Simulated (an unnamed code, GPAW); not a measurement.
# Polarisability and absorbance of two-dimensional ZnCl2 (model structure)

Wanted: the polarisability per area and the absorbance of a ZnCl2 (model structure) sheet. The cell was made here by substitution or stacking, whether or not such a phase is known. The cell is first relaxed with the unnamed code.

Method: DFT, PBE, plane-wave PAW (GPAW data sets), scalar-relativistic, RPA, optical limit, in GPAW 26.7.0.

## (1) Starting point

The cell holds 3 atoms: 1 Zn and 2 Cl. Its edges and angles: a = 3.638 Å, b = 3.638 Å, c = 29.221 Å, α = 90.0°, β = 90.0°, γ = 60.2°. All Cd replaced by Zn in a single layer of CdCl2. Vacuum lies along c. The height across the vacuum is the one that the program set for its solve, not the one typed.

## (2) Relaxation

Spectra hang on bond lengths, so the cell is first brought to its minimum.

This step: DFT, PBE, plane-wave PAW, default files, scalar-relativistic, relaxation (unnamed code).

input.yaml

```yaml
crystal:
  lattice:
    - [3.63839515, 0.0, 0.0]
    - [1.80702624, 3.15763662, 0.0]
    - [0.0, 0.0, 18.87396684]
  atoms:
    - { symbol: Zn, position: [0.66717091, 0.66549302, 0.5] }
    - { symbol: Cl, position: [-5.0e-09, 5.0e-09, 0.57180388] }
    - { symbol: Cl, position: [0.334341825, 0.330986035, 0.42819612] }
  periodic: [true, true, false]
kpoints:
  mp_grid: { grid: [7, 7, 1] }
scf:
  occupations: { method: fermi_dirac, width: 0.05 }
hamiltonian:
  xc: pbe
output:
  forces: true
  stress: true
relax:
  f_tol: 0.02
  max_steps: 50
  cell: {}
```

On the command line:

```
$ dft run input.yaml --threads 1 --pin off --max-ram 4096MiB --backend cpu --events-out ev --progress --plain --runs-dir out
```

Numbers of over 12 decimals in the logs are rounded to 6 here.

The program printed:

```text
Warning: crystal.periodic: the lattice vector that does not repeat stood 0.000° off the slab's normal, 18.874 Å along it as the deck builds it. The run solves the slab on a vector along the normal, 29.221 Å long, with every atom where it was (on the deck's vector they left 16.16 Å outside them, and the widest stretch free of ions among them is 1.36 Å). A fractional position that the run reports is one of the run's ce [...]
crystal.periodic: the lattice vector that does not repeat stood 0.000° off the slab's normal, 18.874 Å along it as the deck builds it. The run solves the slab on a vector along the normal, 29.221 Å long, with every atom where it was (on the deck's vector they left 16.16 Å outside them, and the widest stretch free of ions among them is 1.36 Å). A fractional position that the run reports is one of the run's cell, which [...]
Engine: dft, aarch64-unknown-linux-gnu
Pseudopotentials: kind: paw
Pseudopotential: Zn, paw, valence charge 12, recommended cutoff 420 eV (normal), Zn.paw
Pseudopotential: Cl, paw, valence charge 7, recommended cutoff 420 eV (normal), Cl.paw
Functional definition: PBE
  parameter kappa = 0.804
  parameter beta = 0.066725
  exchange = pbe_x(kappa = kappa, mu = beta*pi^2/3)
  correlation = pbe_c(beta = beta)
Crystal: 3 atoms, lattice volume = 335.711 Å³
Basis set: ecut = 420 eV, 6465 PW (Γ), exchange–correlation on 50×50×400 points (8 copies of the dense FFT grid, shifted against one another)
Bands: 17, of which v1, the nominal top of the filled ones, is band 13 counted from 1 (12 counted from 0)
Symmetry: 2 space group operations
Space group: P-1 (ITA 2), of the structure as read, at distance tolerance 7.0e-5 Å
k-points: 25 of 49
Non-local potential: Zn, projectors of the file, l = 0: 2, l = 1: 2, l = 2: 3, l = 3: 1
Non-local potential: Cl, projectors of the file, l = 0: 2, l = 1: 2, l = 2: 2
PAW form: soft (Blöchl's): semilocal exchange-correlation on the pseudo side does not see the compensation charge
PAW one-centre angular grid: Zn, 590 points (default); XC on 64 Gauss nodes
PAW one-centre angular grid: Cl, 110 points (default); XC on 64 Gauss nodes
Initial density: superposition of atomic densities (neutral atoms: chi_scale 0, normalization atom), corrected by the library's trained network
Initial wavefunctions: pseudopotential atomic-orbital guess
Functional: x = pbe(κ = 0.804, μ = 0.219515), c = pbe(β = 0.066725)
SCF iter   1: F=—  HF=-5481.280567 eV  |F-HF|=—  |Δ(HF+E_count)|=         —  Δρ=5.55e-4  dr2=7.57e-4  ethr=1.77e-3  ⟨swp⟩=13.4  Hψ=3955  notcnv=0
preconditioner: auto → none  [insulator: Δε(μ)=4.370 eV  Ē_g=12.155 eV  σ=0.050 eV  W_gap=1.00  n_scr=16 (ndim 8)  ℏωp=10.3 eV  f_vac=0.784  D(μ)=0.00/eV (n_scr^D=0)  ε∞_Penn≈1.7]
SCF iter   2: F=—  HF=-5481.282426 eV  |F-HF|=—  |Δ(HF+E_count)|=   1.86e-3  Δρ=3.73e-4  dr2=1.20e-3  ethr=2.91e-6  ⟨swp⟩=3.7  Hψ=1485  notcnv=0
SCF iter   3: F=—  HF=-5481.282153 eV  |F-HF|=—  |Δ(HF+E_count)|=   2.73e-4  Δρ=1.78e-4  dr2=6.11e-5  ethr=2.91e-6  ⟨swp⟩=2.4  Hψ=653  notcnv=0
SCF iter   4: F=—  HF=-5481.282240 eV  |F-HF|=—  |Δ(HF+E_count)|=   8.68e-5  Δρ=7.57e-5  dr2=5.70e-5  ethr=2.35e-7  ⟨swp⟩=3.3  Hψ=1057  notcnv=0
SCF iter   5: F=—  HF=-5481.282226 eV  |F-HF|=—  |Δ(HF+E_count)|=   1.39e-5  Δρ=4.47e-5  dr2=5.72e-6  ethr=2.19e-7  ⟨swp⟩=2.0  Hψ=712  notcnv=0
SCF iter   6: F=—  HF=-5481.282225 eV  |F-HF|=—  |Δ(HF+E_count)|=   1.42e-6  Δρ=7.80e-6  dr2=6.34e-7  ethr=2.20e-8  ⟨swp⟩=2.7  Hψ=772  notcnv=0
SCF iter   7: F=—  HF=-5481.282225 eV  |F-HF|=—  |Δ(HF+E_count)|=   3.13e-8  Δρ=4.46e-6  dr2=1.76e-7  ethr=2.44e-9  ⟨swp⟩=2.2  Hψ=667  notcnv=0
SCF iter   8: F=-5481.282225 eV  HF=-5481.282225 eV  |F-HF|=1.63e-8  |Δ(HF+E_count)|=   3.62e-8  Δρ=1.41e-6  dr2=1.97e-8  ethr=3.85e-10  ⟨swp⟩=6.0  Hψ=1919  notcnv=0
SCF 1 converged in 8 iterations: F = -5481.282225 eV  dr2 = 1.97e-8
  greatest PAW one-centre occupation: 0.990 electrons in one spin orbital (limit 2), on the Zn atom at site 0 (counted from 0), in its partial waves of l = 2
relax step   1: F+E_penalty+E_count = -5481.28222456 eV  Δ(F+E_penalty+E_count) = +0.000e0 eV  max|allowed force component| = 2.355e-2 eV/Å  Δτ_max = 0.0000 Å  P = -0.652 N/m  Ω = 335.711 Å³  fix = [c, alpha, beta]  reactions: c +0.000 N/m; alpha +0.000, beta +0.000 N/m/rad  (8 SCF iters, dr2 threshold 1.00e-7 eV, accepted)
Crystal: 3 atoms, lattice volume = 331.747 Å³
Basis set: ecut = 420 eV, 6417 PW (Γ), exchange–correlation on 50×50×400 points (8 copies of the dense FFT grid, shifted against one another)
Initial density: handed on by an earlier stage of this run
Initial wavefunctions: those handed on with the density
iter 1 solved again at ethr=8.67e-7 eV; its pass at ethr=3.10e-3 eV (dr2=2.25e-4 eV) is discarded
SCF iter   1: F=—  HF=-5481.286317 eV  |F-HF|=—  |Δ(HF+E_count)|=         —  Δρ=2.91e-4  dr2=2.48e-4  ethr=8.67e-7  ⟨swp⟩=3.4  Hψ=3709  notcnv=0
preconditioner: auto → none  [insulator: Δε(μ)=4.420 eV  Ē_g=12.201 eV  σ=0.050 eV  W_gap=1.00  n_scr=16 (ndim 8)  ℏωp=10.4 eV  f_vac=0.783  D(μ)=0.00/eV (n_scr^D=0)  ε∞_Penn≈1.7]
SCF iter   2: F=—  HF=-5481.286253 eV  |F-HF|=—  |Δ(HF+E_count)|=   6.43e-5  Δρ=1.22e-4  dr2=3.31e-5  ethr=8.67e-7  ⟨swp⟩=2.9  Hψ=793  notcnv=0
SCF iter   3: F=—  HF=-5481.286249 eV  |F-HF|=—  |Δ(HF+E_count)|=   4.28e-6  Δρ=4.31e-5  dr2=1.02e-5  ethr=1.27e-7  ⟨swp⟩=3.8  Hψ=1038  notcnv=0
SCF iter   4: F=-5481.286247 eV  HF=-5481.286247 eV  |F-HF|=1.74e-8  |Δ(HF+E_count)|=   2.16e-6  Δρ=1.24e-5  dr2=2.70e-7  ethr=1.15e-9  ⟨swp⟩=5.8  Hψ=2479  notcnv=0
SCF 2 converged in 4 iterations: F = -5481.286247 eV  dr2 = 2.70e-7
relax step   2: F+E_penalty+E_count = -5481.28624658 eV  Δ(F+E_penalty+E_count) = -4.022e-3 eV  max|allowed force component| = 3.801e-2 eV/Å  Δτ_max = 0.0107 Å  P = -0.369 N/m  Ω = 331.747 Å³  energy of the carried Pulay correction = +2.309e-4 eV  fix = [c, alpha, beta]  reactions: c -0.000 N/m; alpha -0.000, beta +0.000 N/m/rad  (4 SCF iters, dr2 threshold 3.00e-7 eV, accepted)
Crystal: 3 atoms, lattice volume = 326.590 Å³
Basis set: ecut = 420 eV, 6307 PW (Γ), exchange–correlation on 50×50×400 points (8 copies of the dense FFT grid, shifted against one another)
iter 1 solved again at ethr=7.32e-6 eV; its pass at ethr=3.10e-3 eV (dr2=1.90e-3 eV) is discarded
SCF iter   1: F=—  HF=-5481.279260 eV  |F-HF|=—  |Δ(HF+E_count)|=         —  Δρ=6.19e-4  dr2=1.99e-3  ethr=7.32e-6  ⟨swp⟩=2.6  Hψ=3525  notcnv=0
preconditioner: auto → none  [insulator: Δε(μ)=4.574 eV  Ē_g=12.342 eV  σ=0.050 eV  W_gap=1.00  n_scr=16 (ndim 8)  ℏωp=10.5 eV  f_vac=0.785  D(μ)=0.00/eV (n_scr^D=0)  ε∞_Penn≈1.7]
SCF iter   2: F=—  HF=-5481.278868 eV  |F-HF|=—  |Δ(HF+E_count)|=   3.91e-4  Δρ=3.61e-4  dr2=4.76e-4  ethr=7.32e-6  ⟨swp⟩=2.8  Hψ=694  notcnv=0
SCF iter   3: F=—  HF=-5481.278761 eV  |F-HF|=—  |Δ(HF+E_count)|=   1.08e-4  Δρ=1.60e-4  dr2=4.91e-5  ethr=1.83e-6  ⟨swp⟩=3.2  Hψ=860  notcnv=0
SCF iter   4: F=—  HF=-5481.278744 eV  |F-HF|=—  |Δ(HF+E_count)|=   1.65e-5  Δρ=7.30e-5  dr2=8.82e-6  ethr=1.89e-7  ⟨swp⟩=2.4  Hψ=813  notcnv=0
SCF iter   5: F=—  HF=-5481.278743 eV  |F-HF|=—  |Δ(HF+E_count)|=   8.66e-7  Δρ=1.48e-5  dr2=3.38e-7  ethr=3.39e-8  ⟨swp⟩=2.7  Hψ=741  notcnv=0
SCF iter   6: F=-5481.278744 eV  HF=-5481.278744 eV  |F-HF|=7.65e-9  |Δ(HF+E_count)|=   2.26e-7  Δρ=3.55e-6  dr2=2.10e-8  ethr=9.43e-10  ⟨swp⟩=6.0  Hψ=2064  notcnv=0
SCF 3 converged in 6 iterations: F = -5481.278744 eV  dr2 = 2.10e-8
relax step   3: F+E_penalty+E_count = -5481.27874351 eV  Δ(F+E_penalty+E_count) = +7.503e-3 eV  max|allowed force component| = 2.611e-1 eV/Å  Δτ_max = 0.0289 Å  P = +0.679 N/m  Ω = 326.590 Å³  energy of the carried Pulay correction = +5.356e-4 eV  fix = [c, alpha, beta]  (6 SCF iters, dr2 threshold 2.45e-7 eV, rejected (line search))
[...]
relax step   4: F+E_penalty+E_count = -5481.28764586 eV  Δ(F+E_penalty+E_count) = -1.399e-3 eV  max|allowed force component| = 3.117e-3 eV/Å  Δτ_max = 0.0012 Å  P = -0.093 N/m  Ω = 329.229 Å³  energy of the carried Pulay correction = +3.791e-4 eV  fix = [c, alpha, beta]  reactions: c -0.000 N/m; alpha +0.000, beta -0.000 N/m/rad  (10 SCF iters, accepted)
[...]
relax step   5: F+E_penalty+E_count = -5481.28781088 eV  Δ(F+E_penalty+E_count) = -1.650e-4 eV  max|allowed force component| = 1.570e-3 eV/Å  Δτ_max = 0.0019 Å  P = +0.003 N/m  Ω = 328.166 Å³  energy of the carried Pulay correction = +4.420e-4 eV  fix = [c, alpha, beta]  reactions: c -0.000 N/m; alpha +0.000, beta -0.000 N/m/rad  (5 SCF iters, dr2 threshold 1.84e-8 eV, accepted)
Initial wavefunctions: pseudopotential atomic-orbital guess (no wavefunctions were taken with the density)
iter 1 solved again at ethr=4.64e-6 eV; its pass at ethr=3.10e-3 eV (dr2=1.21e-3 eV) is discarded
SCF iter   1: F=—  HF=-5481.287383 eV  |F-HF|=—  |Δ(HF+E_count)|=         —  Δρ=1.52e-5  dr2=2.29e-7  ethr=4.64e-6  ⟨swp⟩=4.2  Hψ=5388  notcnv=0
eigensolver tolerance schedule: the retry pair's looser diagonalisation over-reported the residual by 5265.28 of it (diagonalisation noise at an unbounded share of the residual, at the tolerance the schedule requests for it); recorded, not acted on — ethr = c·dr2/N_el stays at c = 1.0e-1
preconditioner: auto → none  [insulator: Δε(μ)=4.467 eV  Ē_g=12.232 eV  σ=0.050 eV  W_gap=1.00  n_scr=16 (ndim 8)  ℏωp=10.5 eV  f_vac=0.783  D(μ)=0.00/eV (n_scr^D=0)  ε∞_Penn≈1.7]
SCF iter   2: F=—  HF=-5481.287374 eV  |F-HF|=—  |Δ(HF+E_count)|=   8.26e-6  Δρ=1.80e-5  dr2=4.92e-7  ethr=8.82e-10  ⟨swp⟩=4.6  Hψ=1450  notcnv=0
SCF iter   3: F=—  HF=-5481.287374 eV  |F-HF|=—  |Δ(HF+E_count)|=   1.22e-7  Δρ=5.31e-6  dr2=1.29e-7  ethr=8.82e-10  ⟨swp⟩=2.0  Hψ=700  notcnv=0
SCF iter   4: F=—  HF=-5481.287374 eV  |F-HF|=—  |Δ(HF+E_count)|=   7.76e-8  Δρ=1.19e-6  dr2=6.63e-9  ethr=4.95e-10  ⟨swp⟩=3.0  Hψ=848  notcnv=0
SCF iter   5: F=—  HF=-5481.287374 eV  |F-HF|=—  |Δ(HF+E_count)|=   1.59e-9  Δρ=3.21e-7  dr2=1.44e-10  ethr=2.55e-11  ⟨swp⟩=3.1  Hψ=840  notcnv=0
SCF iter   6: F=-5481.287374 eV  HF=-5481.287374 eV  |F-HF|=8.00e-11  |Δ(HF+E_count)|=  9.09e-11  Δρ=1.16e-7  dr2=1.58e-11  ethr=1.00e-12  ⟨swp⟩=6.3  Hψ=3135  notcnv=0
SCF 6 converged in 6 iterations: F = -5481.287374 eV  dr2 = 1.58e-11
relax step   6: F+E_penalty+E_count = -5481.28737433 eV  Δ(F+E_penalty+E_count) = +4.366e-4 eV  max|allowed force component| = 1.565e-3 eV/Å  Δτ_max = 0.0000 Å  P = +0.002 N/m  Ω = 328.166 Å³  fix = [c, alpha, beta]  reactions: c +0.000 N/m; alpha +0.000, beta -0.000 N/m/rad  stress off target by 1.22e-2 N/m on what of the cell is left free  SCF on the basis re-selected at this cell (its energy is not comparable with the rows above)  (6 SCF iters)
basis re-selected at this cell: Δ(F+E_penalty+E_count) = +4.366e-4 eV, ΔP = -0.000 N/m vs the last step (what re-selecting the basis moved, of the pressure what is left beyond the Pulay correction that the steps carried, after the strain that the cell walked since its last selection, with what the two solves' SCF thresholds leave and, on support functions, any second-order correction that the steps lacked; it is no m [...]
SCF converged after 6 iterations
Free energy (F): -5481.287374 eV
Harris-Foulkes:  -5481.287374 eV  (|F-HF|=8.00e-11)
Internal energy: -5481.287374 eV  (E = F + TS)
E sigma→0 (E₀):  -5481.287374 eV
Fermi energy:    -5.593061 eV
--- Per-component energies (eV) ---
  E_band       = -323.519930
  E_kinetic    = 451.974270
  E_local      = -35072.223319  (includes V_loc(G=0)·N_el)
  E_nonlocal   = 676.595978
  E_hartree    = 17156.756952
  E_xc         = -349.454606
  E_vxc        = -293.528795  (∫ρ·V_xc dr)
  E_paw        = -3151.802592  (= ΣΔE_a)
  E_vpaw       = -399.851815  (= ΣTr[D̂ρ^β])
  E_aug_tail   = -0.000183  (compensation charges beyond the density's cutoff)
  E_ewald      = 14806.866127
  E_smearing   = -0.000000  (= −TS)
  E_closure    = -0.000000  (closes the sum)
  Σ components = -5481.287374   (vs F -5481.287374, Δ=0.00e0)
--- Forces (eV/Å), atoms counted from 1 ---
  atom   1  Zn     0.00000000     0.00000000     0.00000000
  atom   2  Cl     0.00156507     0.00001851     0.00028912
  atom   3  Cl    -0.00156507    -0.00001851    -0.00028912
  max |Σ_I F_I| component: 0.00e0 eV/Å
--- 2D stress c σ (N/m, compression-positive) ---
        0.001771       0.009772      -0.000000
        0.009772       0.003135      -0.000000
       -0.000000      -0.000000       0.000000
  P = ½ c Tr σ = 0.0025 N/m
--- Relaxed structure (5 steps of the walk, 4 accepted, 1 SCFs on fresh bases) ---
  F+E_penalty+E_count = -5481.28737433 eV   max|allowed force component| = 1.565e-3 eV/Å   (the final SCF, on the basis selected at the relaxed cell)
  cell:  # Å, volume = 328.1657 Å³
    - [3.601202, 0.00465457, 0]
    - [1.792593, 3.120863, 0]
    - [0, 0, 29.220896]
  atoms:
    - { symbol: Zn, position: [0.667171, 0.665493, 0.322953] }
    - { symbol: Cl, position: [-6.187729191366523e-6, -0.00116395, 0.369763] }
    - { symbol: Cl, position: [0.334348, 0.332150, 0.276143] }
```

Elapsed: 52 s, on 1 thread of Arm Neoverse V1, shared host; peak memory 0.52 GiB.

With the open boundary the program solves in a cell lengthened to 29.2 Å along the normal; volumes below are of that cell.

Step by step:

| step | energy less that of the first step (eV) | largest force component (eV/Å) | volume (Å³) |
| --- | --- | --- | --- |
| 1 | 0.0000 | 0.0235 | 335.71 |
| 2 | -0.0040 | 0.0380 | 331.75 |
| 3 | 0.0035 | 0.2611 | 326.59 |
| 4 | -0.0054 | 0.0031 | 329.23 |
| 5 | -0.0056 | 0.0016 | 328.17 |
| 6* | -0.0051 | 0.0016 | 328.17 |

Relaxation steps marked * repeat the geometry before them on a plane-wave basis chosen anew for their cell, so energy and pressure can jump there. Relaxation step 3 was tried and not accepted.

The run keeps the 2 symmetry operations that it works with, so distortions that break them were not tested.

| cell as run | before | after | change |
| --- | --- | --- | --- |
| a (Å) | 3.638 | 3.601 | -1.0 % |
| b (Å) | 3.638 | 3.599 | -1.1 % |
| γ (°) | 60.22 | 60.05 | -0.3 % |

The atoms that moved most (Å, along periodic axes as changes of fractional coordinates times the final cell, across vacuum about the mean position):

| atom | dx | dy | dz | length |
| --- | --- | --- | --- | --- |
| Cl2 | -0.002 | -0.004 | 0.013 | 0.013 |
| Cl3 | 0.002 | 0.004 | -0.013 | 0.013 |

Final coordinates:

```xyz
3
Lattice="3.6012 0.0047 0.0000 1.7926 3.1209 0.0000 0.0000 0.0000 29.2209" Properties=species:S:1:pos:R:3
Zn    3.5956    2.0800    9.4370
Cl   -0.0021   -0.0036   10.8048
Cl    1.7995    1.0382    8.0692
```

The relaxation ends with a largest force component of 0.0016 eV/Å.

[end of part 1 of 2]

[Machine, clock and banner lines and Python warnings are left out of the logs.]

[Logs are printed without paths, hosts, clocks, repeated set-up lines and the standing remarks that a program may print on its own settings, such as how far it seeks lower states.]

[Hosts, paths, dates, database ids (printed as entryN), source tags and the programs' standing remarks are cut or masked in the printed files.]
